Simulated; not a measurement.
SiSeS sheet (P3m1):

```xyz
3
Lattice="3.4066 0.0000 0.0000 -1.7033 2.9502 0.0000 0.0000 0.0000 29.4502" Properties=species:S:1:pos:R:3 pbc="T T T"
Se    0.0000    0.0000   10.8997
S     1.7033    0.9834    8.1411
Si    0.0000    1.9668    9.4441
```

Q: How large are the leading components of χ(2) far below the gap, by density functional theory with PBE, without spin-orbit coupling?

A: By program:

```tsv
component	unnamed code, PBE, with local fields (nm·pm/V)
xxy	77.7
xxz	0.4
yyy	77.7
yyz	0.4
```

Sizes are given without sign. The space group P3m1 has no centre of inversion. A semilocal gap that is too small makes χ(2) too large.

Cells made by substitution are models, which may or may not match a known phase.

Wall times of the underlying runs (PBE, SiSeS, 3 atoms, k-mesh 9×9×1, cutoff 420 eV), all on 4 threads of Intel Xeon Platinum 8259CL at 2.50GHz (Skylake/Cascade Lake), shared host:

| run | wall time |
| --- | --- |
| cell relaxation | 17 s |
| SCF and bands | 7.1 s |
| dielectric response | 7.3 min |

[Logs are printed without paths, hosts, clocks, repeated set-up lines and the standing remarks that a program may print on its own settings, such as how far it seeks lower states.]
